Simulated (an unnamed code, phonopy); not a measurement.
# RbCl (Pm-3m): phonons against volume, part 5 of 5

Which modes of RbCl drive its thermal expansion? The starting cell is a computed one from a database.

unnamed code; DFT LDA, scalar-relativistic, plane waves, PAW.

So far. Step 15 (A cell at another volume, V/V0 1.05): The run ends at a pressure of -1.15 GPa. Step 16 (Lattice dynamics at this volume, V/V0 1.05): No mode is imaginary beyond numerical noise at the solved wavevectors. The highest zone-centre mode (no LO–TO term) moved by -13.8 % for a volume change of +5.0 %.

### Step 17. How the modes move with volume

This step: DFT LDA, scalar-relativistic, plane waves, PAW (phonopy 4.10.0).

Numbers from this step:

- share of modes with a negative Grüneisen parameter: 0

Mean Grüneisen, by row:

```
T (K)  heat-capacity-weighted mean  root mean square
   50                        2.071              2.21
  100                        2.074             2.198
  200                        2.073             2.192
  300                        2.073             2.191
  500                        2.073              2.19
  800                        2.073              2.19
```

Table of mean mode Grueneisen parameter by wavenumber:

```
wavenumber (cm⁻¹)  mean mode Grueneisen parameter
              3.0                               -
              9.1                               -
             15.2                            3.22
             21.3                           0.241
             27.4                            2.42
             33.5                            1.87
             39.5                            2.24
             45.6                            2.32
             51.7                            2.36
             57.8                            2.69
             63.9                            2.26
             70.0                            1.64
             76.0                            1.38
             82.1                            1.29
             88.2                            1.43
             94.3                            1.51
            100.4                            2.27
            106.4                            2.79
            112.5                            2.74
            118.6                            2.75
            124.7                            2.55
            130.8                            2.45
            136.9                            2.32
            142.9                            2.17
            149.0                               2
            155.1                             1.7
            161.2                            1.53
            167.3                            1.43
            173.4                            1.39
            179.4                            1.37
```

Volume series, by row:

```
 V/V0  V (Å³/atom)  pressure (GPa)  E - E0 (meV/atom)  gap (eV)  zero-point energy (meV/atom)  lowest on the path (cm⁻¹)  highest at Gamma without the LO-TO term (cm⁻¹)
 0.97        26.29           0.892              2.214     5.274                         20.32                          0                                           130.6
0.985         26.7            0.43              0.545     5.187                          19.7                          0                                           125.2
    1        27.11           0.007                  0     5.103                          19.1                          0                                           120.1
1.015        27.51          -0.378              0.478     5.023                         18.52                          0                                             115
 1.03        27.92           -0.73              1.892     4.946                         17.95                          0                                             110
 1.05        28.46          -1.152              5.091     4.848                          17.2                          0                                           103.5
```

Optical frequency at Gamma without the LO-TO term, mode 4 against V/V0:

```
  V/V0  optical frequency at Gamma without the LO-TO term, mode 4 (cm⁻¹)
0.9700                                                               131
0.9850                                                               125
1.0000                                                               120
1.0150                                                               115
1.0300                                                               110
1.0500                                                               103
```

Grüneisen at points, by row:

```
point  branch  frequency (cm⁻¹)  mode Grüneisen parameter
    Γ       4             120.1                      2.85
    Γ       6             182.8                      1.37
    X       1              60.3                      3.13
    X       3             104.6                      2.95
    X       5             113.1                      1.28
    X       6             167.6                      1.46
    M       1              55.3                      3.44
    M       2                79                      0.44
    M       4              95.5                      3.29
    M       5             148.7                      2.28
    R       1              86.3                      1.91
    R       4             144.3                      1.99
```

### Step 18. Quasi-harmonic fit by phonopy

The energy (each curve on its own zero) by volume; values in meV/atom:

```
volume (Å³/atom)  static  F at 0 K  F at 300 K  F at 600 K
          26.292    2.21      3.73        8.51        14.6
          26.699    0.55      1.45        4.42        8.17
          27.106       0       0.3        1.42        2.81
          27.512    0.48       0.2       -0.58       -1.59
          27.919    1.89      1.04       -1.67       -5.12
          28.461    5.09       3.5       -1.89       -8.66
```

Phonopy-qha, vinet fit of F(V) at each temperature; no electronic free energy. Qha vinet, by row:

```
T (K)  fitted volume (Å³/atom)  alpha_V (1e-6/K)  B_T (GPa)  C_P (J/mol-atom/K)  Grueneisen
   75                    27.44             91.39      25.29               18.51       2.087
  100                    27.51             107.5      24.81               21.35       2.122
  125                    27.59             117.8       24.3               22.96       2.143
  150                    27.67             125.3      23.78                  24        2.16
  175                    27.76             131.6      23.25               24.74       2.176
  200                    27.86             137.3       22.7               25.33       2.192
  225                    27.96             142.8      22.13               25.83       2.209
  250                    28.06             148.3      21.56               26.29       2.227
  275                    28.16               154      20.97               26.72       2.246
```

Table of volume expansion coefficient, phonopy-qha, Vinet by temperature:

```
temperature (K)  volume expansion coefficient, phonopy-qha, Vinet (1e-6/K)
           75.0                                                       91.4
          100.0                                                        108
          125.0                                                        118
          150.0                                                        125
          175.0                                                        132
          200.0                                                        137
          225.0                                                        143
          250.0                                                        148
          275.0                                                        154
```

### Step 19. What came out

```
mean mode Grüneisen parameter at 300 K : 2.07
```

In words: The table stops at 275 K because beyond it the fitted volume comes within 1 % of the largest computed cell, where the fit loses its support. The heat-capacity-weighted Grüneisen parameter goes from 2.07 at 50 K to 2.07 at 800 K. Weighting γ by the density of states and each mode's heat capacity at 300 K, modes below 60 cm⁻¹ give about 16 % of the sum of γC that drives the expansion, those up to 120 cm⁻¹ 49 % and the rest 35 %. Among the labelled points γ is largest for branch 1 at M (55.3 cm⁻¹, 3.4) and smallest for branch 2 at M (79 cm⁻¹, 0.44). The PAW files were made for PBE and are used here under another functional, for which the program regenerates the frozen cores.

Cost of the run (unnamed code, DFPT phonons, LDA, RbCl, 2 atoms, k-mesh 8×8×8, cutoff 420 eV, q-mesh 4×4×4): 2.1 min of wall time on 2 threads of AMD EPYC 9R45 (Zen 5), shared host.

[Logs are printed without paths, hosts, clocks, repeated set-up lines and the standing remarks that a program may print on its own settings, such as how far it seeks lower states.]

[Hosts, paths, dates, database ids (printed as entryN), source tags and the programs' standing remarks are cut or masked in the printed files.]

[A step with changed settings may run another functional than the one named; its input shows which.]

[Of the runs on displaced cells, only some may be shown.]
